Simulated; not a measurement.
# λ, α²F and ρ(T) of TiTe2 (P-3m1), part 2 of 5

How good a conductor is TiTe2 (P-3m1) when only phonons scatter, and how much computing does the answer need?

DFT PBE, scalar-relativistic, plane waves, PAW; PAW set soft_1.

So far. Step 3 (Relaxation): The largest force is now 4.6e-5 eV/Å and the largest stress component 0.0072 GPa. Step 4 (Tight relaxation): The largest force is now 9.3e-4 eV/Å and the largest stress component 0.0046 GPa, small enough for phonons. The relaxed cell has a = 3.780, c = 6.773 Å (conventional setting).

**5. Phonons by linear response: q 2×2×1, k 6×6×3**

Before any scattering is computed, the phonons show whether the structure is a minimum.

File input.yaml:

```yaml
crystal:
  lattice:
    - [3.7801021787, 0.0, 0.0]
    - [-1.8900510893, 3.2736645157, 0.0]
    - [0.0, 0.0, 6.7728417163]
  atoms:
    - { symbol: Ti, position: [0.0, 0.0, 0.0] }
    - { symbol: Te, position: [0.6666666667, 0.3333333333, 0.2541967521] }
    - { symbol: Te, position: [0.3333333333, 0.6666666667, 0.7458032479] }
kpoints:
  mp_grid: { grid: [6, 6, 3] }
hamiltonian:
  xc: pbe
  pseudopotentials: { kind: paw, paw: { folder: soft_1 } }
scf:
  occupations: { method: methfessel_paxton, width: 0.2 }
output:
  eigenvalues: true
phonons:
  method: dfpt
  qmesh: [2, 2, 1]
  temperatures: { t_max: 1000, t_step: 50 }
  qpath:
    path:
      - [[0.0, 0.0, 0.0], [0.5, 0.0, 0.0], [0.33333333, 0.33333333, 0.0], [0.0, 0.0, 0.0], [0.0, 0.0, 0.5], [0.5, 0.0, 0.5], [0.33333333, 0.33333333, 0.5], [0.0, 0.0, 0.5]]
      - [[0.5, 0.0, 0.5], [0.5, 0.0, 0.0]]
      - [[0.33333333, 0.33333333, 0.5], [0.33333333, 0.33333333, 0.0]]
    npoints: 10
```

Command:

```bash
> dft run input.yaml --threads 4 --pin off --max-ram 12288MiB --backend cpu --events-out ev --progress --plain --runs-dir out
```

Numbers of over 12 decimals in the logs are rounded to 6 here.

The program printed:

```text
[...]
Crystal: 3 atoms, lattice volume = 83.812 Å³
Basis set: ecut = 420 eV, 1619 PW (Γ), exchange–correlation on 54×54×96 points (8 copies of the dense FFT grid, shifted against one another)
Bands: 27, of which v1, the nominal top of the filled ones, is band 22 counted from 1 (21 counted from 0)
Symmetry: 12 space group operations
k-points: 17 of 108
[...]
SCF iter   1: F=—  HF=-16464.831375 eV  |F-HF|=—  |Δ(HF+E_count)|=         —  Δρ=1.35e-1  dr2=4.44e1  ethr=3.10e-3  ⟨swp⟩=5.8  Hψ=1935  notcnv=0
[...]
SCF iter  12: F=-16461.866593 eV  HF=-16461.866593 eV  |F-HF|=1.09e-11  |Δ(HF+E_count)|=    0.00e0  S|Δr|=    0.00e0  Δρ=4.18e-8  dr2=2.04e-12  ethr=1.00e-12  ⟨swp⟩=6.0  Hψ=1892  notcnv=0
SCF 1 converged in 12 iterations: F = -16461.866593 eV  dr2 = 2.04e-12
[...]
phonons: the bands overlap, so this run is a metal and interpolates without the dipole-dipole term. If the crystal is really an insulator or semiconductor, its LO-TO splitting is missing
NSCF: frozen V_eff on 17 k-points
[...]
DFPT response loops at q = (0, 0, 0) (fractional): preconditioner auto → Kerker (q_TF=auto, 2.450 Å⁻¹) (partly filled bands, converged f_vac=0.023); β = 1.00, the filter's whole step (`scf.mixing.beta` (0.50) is not read by the response loops under this deck's `scf.mixing.preconditioner`; to damp them name `kerker` or `kerker_dos`, under which they read `scf.mixing.beta`, and type it under 1.00, their step now; both keys bind the ground state too); Broyden in place of MSR1
[...]
SCF converged after 12 iterations
Stability not checked: this state was not tested for a lower state beside it, because cold or Methfessel-Paxton smearing, or corrected tetrahedra, fill the levels in a way that the test cannot read (fill_not_monotonic; see scf.lower_state_search)
Free energy (F): -16461.866593 eV
[...]
Internal energy: -16461.863067 eV  (E = F + TS)
E sigma→0 (E₀):  -16461.865712 eV
Entropy (-TS):   -0.003527 eV (-1.176 meV/atom)
Fermi energy:    9.541144 eV
[...]
--- Band table (eV; the first three rows and the last of 17) ---
  k-point 0: bands = [... 18 lower, 7.9901, 9.7467, 9.9144, 9.9896, 9.9896, 10.6582, 10.6582, 12.7166, ... 1 higher]
  k-point 1: bands = [... 18 lower, 8.0223, 8.0223, 9.9849, 9.9849, 10.4573, 10.5035, 10.5035, 12.9311, ... 1 higher]
  k-point 2: bands = [... 18 lower, 8.0198, 8.3751, 9.3489, 9.5608, 9.8486, 10.6286, 10.9115, 12.1863, ... 1 higher]
  k-point 16: bands = [... 18 lower, 5.7774, 6.7369, 7.7057, 7.7057, 10.5789, 10.6789, 10.6789, 12.2094, ... 1 higher]
--- Phonons (Γ-DFPT): 4 representative perturbations + reference (Σ response iterations 14) ---
  ASR residual: 4.076e-5 → 0.000e0 eV/Å²; symmetrization residual: 1.022e-5 eV/Å²
  ASR residual per site (eV/Å²): 4.08e-5 3.27e-5 3.27e-5
  Γ frequencies (cm⁻¹): 0.00 0.00 0.00 94.20 94.20 134.88 170.06 170.06 263.46
--- Phonons (arbitrary-q DFPT): 2 irreducible q on the 2×2×1 mesh ---
  q = [0.0000, 0.0000, 0.0000] (star 1, of the zone-centre solve; hermiticity 1.99e-6, symmetrization 8.45e-11): -0.00 -0.00 0.00 94.20 94.20 134.88 170.06 170.06 263.46
  q = [0.0000, -0.5000, 0.0000] (star 3, 6 solved perturbations on 34 of 108 k-point pairs; hermiticity 2.87e-6, symmetrization 1.78e-10): 81.93 84.53 89.34 95.08 100.92 115.96 133.20 192.12 244.75
  sum rule: each row above includes the acoustic sum rule's correction from the zone centre's row sums; it moved no ω² by more than (0.48 cm⁻¹)²
  mesh force constants: q→R imaginary residual 2.40e-17; ASR residual 4.076e-5 → 0.000e0 eV/Å²; symmetrization residual 7.105e-15 eV/Å²
  interpolated dispersion: 93 rows × 9 modes
  density of states and harmonic sums: on the 20×20×9 q-mesh, interpolated from the force constants of a 2×2×1 supercell (no non-analytic term)
  largest difference from the sums on the solved wave vectors: F 1.62e-1 eV, S 2.26e-4 and C_V 6.46e-5 eV/K
  zero-point energy: 0.069840 eV/cell   skipped modes (ω ≤ 0): 3   left out of the sums: 9.26e-5 of the cell's modes: C_V's classical limit lies that fraction below 3 k_B per atom; for a crystal, a wire or a layer, F and S can be off by more, and a phonons.interpolated_qmesh denser along its periods is the remedy for the sampling
```

It took 24 s on 4 threads of Arm Neoverse V1, shared host; peak memory 0.6 GiB.

The column dr2 measures how far the density is from self-consistency, as an energy; F and HF (Harris–Foulkes) agree once it is small.

Numbers from this step:

```
zero point energy                                                              : 0.06984 eV/cell
share of imaginary modes in the plain interpolation between solved wavevectors : 0
highest frequency, solved or plainly interpolated                              : 265.8 cm⁻¹
Debye temperature (second moment)                                              : 253 K
```

Solved on the 2×2×1 mesh alone; all other wavevectors are interpolated, and an axis with one point has no dispersion of its own. Phonon branches along the path, in cm⁻¹:

```csv
point,branch 1,branch 2,branch 3,branch 4,branch 5,branch 6,branch 7,branch 8,branch 9
Γ,0,0,0,94,94,135,170,170,264
halfway,54,64,90,91,109,118,138,202,239
M,82,84,89,95,101,116,133,192,245
halfway,84,84,92,94,108,126,146,191,229
K,84,84,89,113,113,113,190,190,194
halfway,58,79,90,95,109,115,138,208,230
Γ,0,0,0,94,94,135,170,170,264
halfway,33,33,46,86,86,124,171,171,265
A,59,59,68,68,77,105,172,172,266
halfway,71,79,83,84,105,112,139,201,240
L,82,83,89,101,106,114,125,194,245
halfway,80,83,87,106,111,121,146,192,229
H,80,80,87,115,116,116,189,189,194
halfway,71,82,88,92,108,110,138,206,231
A,59,59,68,68,77,105,172,172,266
jump to L,82,83,89,101,106,114,125,194,245
halfway,82,85,89,98,101,118,128,193,245
M,82,84,89,95,101,116,133,192,245
jump to H,80,80,87,115,116,116,189,189,194
halfway,82,82,88,114,115,115,189,189,194
K,84,84,89,113,113,113,190,190,194
```

The phonon branches as a text plot (rows in cm⁻¹):

```
    260 |**                  ********                  **
    249 |  **    *          *        **    *          *  ****
    238 |    **** *        *           **** *        *
    227 |          *      *                  *      *
    216 |           *   **                    *   **
    205 |    **       **  **           **       **  *
    194 |   *  ********     *         *  ********    **  ********
    183 | **         *       *      **         *       *
    172 |*            *       *******           *       *
    161 | **        *  *     *       *        *  *    **
    150 |   *      *    *  **         *      *    *  *
    138 |*       **      **    *                   **       *
    127 | ** **** **         ** *      ******            ***
    116 |   ******  *********    *     *************     ********
    105 |  **  **************     ****** ******  ************
     94 |************************    * *****     **** *  ****  **
     83 |   * **********  **     * ** ***************************
     72 |    **         **  *     *******         *******
     61 |  * *            **      ****                ***
     50 |   *              ***   *
     39 | ***               **  **
     28 | **                 ** *
     17 |**                   *
      6 |*                     *
         Γ       M   K         Γ   A       L   H        A|L M|H K
```

Lowest modes at the softest wavevector of the mesh. Modes at q = (0.000, 0.500, 0.000), with each element's share of the kinetic energy:

```csv
mode,frequency (cm⁻¹),Ti %,Te %
1,81.9,0,100
2,84.5,12,88
3,89.3,100,0
4,95.1,22,78
5,100.9,0,100
6,116.0,0,100
```

Displacements in mode 1 (81.9 cm⁻¹), the largest set to 1, in the home cell:
```
Ti1 -0.15  0.00  0.00
Te2  1.00  0.00  0.00
Te3 -1.00  0.00  0.00
```

Displacements in mode 6 (116.0 cm⁻¹), the largest set to 1, in the home cell:
```
Ti1  0.00  0.00  0.00
Te2  0.00  0.18 -1.00
Te3  0.00  0.18 -1.00
```

Among the solved wavevectors the lowest mode, translations apart, is 81.9 cm⁻¹, so these are real on this k mesh.

**6. Coupling and resistivity: q 2×2×1, k 6×6×3, scattering 8×8×8**

The cheapest meshes give a first estimate and the cost of a run.

input.yaml, as its differences from that of step 5:

```diff
@@ -28 +28,6 @@
     npoints: 10
+  electrical_resistivity:
+    mesh: [8, 8, 8]
+    temperatures: [20.0, 50.0, 77.0, 100.0, 150.0, 200.0, 300.0, 400.0, 600.0, 800.0]
+  superconductivity: { mesh: [8, 8, 8], eliashberg_equations: false }
+  electron_occupations: "off"
```

The program printed:

```text
[...]
Crystal: 3 atoms, lattice volume = 83.812 Å³
Basis set: ecut = 420 eV, 1619 PW (Γ), exchange–correlation on 54×54×96 points (8 copies of the dense FFT grid, shifted against one another)
Bands: 27, of which v1, the nominal top of the filled ones, is band 22 counted from 1 (21 counted from 0)
Symmetry: 12 space group operations
k-points: 17 of 108
[...]
SCF iter   1: F=—  HF=-16464.831375 eV  |F-HF|=—  |Δ(HF+E_count)|=         —  Δρ=1.35e-1  dr2=4.44e1  ethr=3.10e-3  ⟨swp⟩=5.8  Hψ=1935  notcnv=0
[...]
SCF iter  12: F=-16461.866593 eV  HF=-16461.866593 eV  |F-HF|=1.09e-11  |Δ(HF+E_count)|=    0.00e0  S|Δr|=    0.00e0  Δρ=4.18e-8  dr2=2.04e-12  ethr=1.00e-12  ⟨swp⟩=6.0  Hψ=1892  notcnv=0
SCF 1 converged in 12 iterations: F = -16461.866593 eV  dr2 = 2.04e-12
[...]
SCF iter   1: F=—  HF=-16464.831375 eV  |F-HF|=—  |Δ(HF+E_count)|=         —  Δρ=1.35e-1  dr2=4.44e1  ethr=3.10e-3  ⟨swp⟩=5.8  Hψ=1935  notcnv=0
[...]
SCF iter  12: F=-16461.866593 eV  HF=-16461.866593 eV  |F-HF|=3.64e-12  |Δ(HF+E_count)|=    0.00e0  S|Δr|=    0.00e0  Δρ=4.17e-8  dr2=2.03e-12  ethr=1.00e-12  ⟨swp⟩=2.6  Hψ=919  notcnv=0
SCF 2 converged in 12 iterations: F = -16461.866593 eV  dr2 = 2.03e-12
[...]
SCF converged after 12 iterations
[...]
Free energy (F): -16461.866593 eV
[...]
Internal energy: -16461.863067 eV  (E = F + TS)
E sigma→0 (E₀):  -16461.865712 eV
Entropy (-TS):   -0.003527 eV (-1.176 meV/atom)
Fermi energy:    9.541144 eV
[...]
--- Band table (eV; the first three rows and the last of 17) ---
  k-point 0: bands = [... 18 lower, 7.9901, 9.7467, 9.9144, 9.9896, 9.9896, 10.6582, 10.6582, 12.7166, ... 1 higher]
  k-point 1: bands = [... 18 lower, 8.0223, 8.0223, 9.9849, 9.9849, 10.4573, 10.5035, 10.5035, 12.9311, ... 1 higher]
  k-point 2: bands = [... 18 lower, 8.0198, 8.3751, 9.3489, 9.5608, 9.8486, 10.6286, 10.9115, 12.1863, ... 1 higher]
  k-point 16: bands = [... 18 lower, 5.7774, 6.7369, 7.7057, 7.7057, 10.5789, 10.6789, 10.6789, 12.2094, ... 1 higher]
[...]
ASR residual: 5.152e-5 → 0.000e0 eV/Å²; symmetrization residual: 2.946e-7 eV/Å²
  ASR residual per site (eV/Å²): 5.15e-5 1.79e-5 1.79e-5
  Γ frequencies (cm⁻¹): 0.00 0.00 0.00 94.20 94.20 134.88 170.06 170.06 263.45
--- Phonons (arbitrary-q DFPT): 2 irreducible q on the 2×2×1 mesh ---
[...]
interpolated dispersion: 93 rows × 9 modes
[...]
--- Electrical resistivity: potentials and phonons of a 2×2×1 supercell ---
  scattering by harmonic phonons alone, with no dipole-dipole term; scattering by other electrons, impurities, surfaces and spin disorder is left out, and so is spin–orbit coupling
  the resistivity is that of a variational response, whose dependence on the energy is improved iteratively
  at the Fermi level of each mesh (of a tensor a third of its trace):
           mesh   spin    states/(eV spin)  plasma energy (eV)         λ      λ_tr    ħω_log (meV)
          8×8×8                     2.6982              2.2598    0.6034    2.0254          12.925
          4×4×4                     0.6626              1.5575    0.1596    0.2422          14.561
  resistivity on the deck's mesh, µΩ·cm:
     T (K)       trace/3  mesh converged            xx            yy            zz    lowest order   relaxation time
     20.00     2.1077e-1              no     1.5463e-1     1.5463e-1     3.2306e-1       5.6863e-1         2.2592e-1
     50.00      8.0239e0              no      7.1481e0      7.1481e0      9.7754e0        1.2164e1          7.6848e0
     77.00      2.1501e1              no      1.9538e1      1.9538e1      2.5426e1        2.6714e1          2.0191e1
    100.00      3.3631e1              no      3.0448e1      3.0448e1      3.9999e1        3.8865e1          3.1481e1
    150.00      5.7541e1              no      5.1624e1      5.1624e1      6.9374e1        6.3187e1          5.3724e1
    200.00      7.8920e1              no      7.0551e1      7.0551e1      9.5660e1        8.5169e1          7.3572e1
    300.00      1.1597e2              no      1.0385e2      1.0385e2      1.4019e2        1.2470e2          1.0785e2
    400.00      1.4893e2              no      1.3399e2      1.3399e2      1.7881e2        1.6028e2          1.3836e2
    600.00      2.0372e2              no      1.8504e2      1.8504e2      2.4110e2        2.2288e2          1.8865e2
    800.00      2.4665e2              no      2.2592e2      2.2592e2      2.8810e2        2.7658e2          2.2793e2
  mean free path at 20 K (of a tensor a third of its trace): 3071 nm by what each carries, 2088 by the Fermi surface alone
  Hall coefficient in a weak field at 20 K (a third of the trace): 3.799e-11 m³/C (how far it moves between the two finest meshes is not known); by each state's relaxation time: -2.640e-11 m³/C; by a constant relaxation time: 3.736e-10 m³/C
[...]
the resistivity times a path that all electrons share, by the Fermi surface of the deck's mesh alone (a third of the trace): 4.163e-15 Ω·m²
  not converged in the mesh (λ; λ_tr; the resistivity at 20 K by 48.87 %; the resistivity at 50 K by 6.59 %; the resistivity at 77 K by 15.43 %; the resistivity at 100 K by 18.17 %; the resistivity at 150 K by 19.12 %; the resistivity at 200 K by 16.46 %; the resistivity at 300 K by 13.35 %; the resistivity at 400 K by 9.50 %; the resistivity at 600 K by 11.75 %; the resistivity at 800 K by 19.91 %): between neighbou [...]
  vibrations of 4 cells: unjudged by the run; compare a larger repeat
  the changes of the potential over all sites missed a rigid shift's by 0.00 % (the site terms' by 0.01 %)
  between the force constants' wavevectors the phonons are obtained by Fourier interpolation alone: phonons.electron_occupations is off
--- Superconductivity: potentials and phonons of a 2×2×1 supercell ---
  pairing by harmonic phonons, in the closed forms alone; spin fluctuations are left out, and so is spin–orbit coupling
           mesh         λ    ħω_log (meV)  μ* declared at (meV)
          8×8×8    0.6034          12.925               14.470
          4×4×4    0.1596          14.561               16.975
  λ by the species' shares of the modes' patterns: Ti 0.1887, Te 0.4146
  transition temperature on the deck's mesh (K), isotropic and anisotropic, restricted to the Fermi surface (FSR) and over the full bandwidth (FBW), and the last with the density of states resolved in a narrower window:
        μ*   McMillan   Allen–Dynes      iso. FSR      iso. FBW    aniso. FSR    aniso. FBW  narrow window
      0.08      4.259         4.391             -             -             -             -              -
      0.10      3.489         3.588             -             -             -             -              -
      0.12      2.788         2.860             -             -             -             -              -
      0.13      2.465         2.527             -             -             -             -              -
      0.14      2.162         2.214             -             -             -             -              -
      0.16      1.617         1.652             -             -             -             -              -
      0.20      0.781         0.796             -             -             -             -              -
  not judged without the Eliashberg equations: between neighbouring meshes, the two finest first, λ moves by 73.54 %
  vibrations of 4 cells: unjudged by the run; compare a larger repeat
[...]
```

Wall time 55 s (4 threads); peak memory 0.95 GiB.

This step gave:

```yaml
resistivity_at_300_k: 116 μΩ cm, mean of the axes
coupling_constant_lambda: 0.6034
density_of_states_at_the_fermi_level: 2.698 states/eV a spin and cell
log_mean_phonon_energy_omega_log: 12.93 meV
transport_coupling_constant_lambda_tr: 2.29, 2.29, 1.495 (xx, yy, zz)
drude_plasma_energy: 2.481, 2.481, 1.735 eV (xx, yy, zz)
resistivity_times_mean_free_path: 35.58, 35.58, 53.74 × 10⁻¹⁶ Ω m² (xx, yy, zz)
second_moment_phonon_energy_omega: 14.47 meV
```

Phonon-limited, linearised Boltzmann equation on a 8x8x8 mesh. The resistivity by temperature; values in μΩ cm:

| temperature (K) | along x | along z |
| --- | --- | --- |
| 20 | 0.155 | 0.323 |
| 50 | 7.15 | 9.78 |
| 77 | 19.5 | 25.4 |
| 100 | 30.4 | 40 |
| 150 | 51.6 | 69.4 |
| 200 | 70.5 | 95.7 |
| 300 | 104 | 140 |
| 400 | 134 | 179 |
| 600 | 185 | 241 |
| 800 | 226 | 288 |

By its own test the run is not converged in the mesh. λ = 0.603 and 116 μΩ cm at 300 K. The run's own test puts 13 % between its two finest meshes on the component of the resistivity at 300 K that moves most, so it is not converged. By the run's own test λ moves by 74 % between its two finest scattering meshes.

[end of part 2 of 5]

[Logs are printed without paths, hosts, clocks, repeated set-up lines and the standing remarks that a program may print on its own settings, such as how far it seeks lower states.]

[Hosts, paths, dates, database ids (printed as entryN), source tags and the programs' standing remarks are cut or masked in the printed files.]
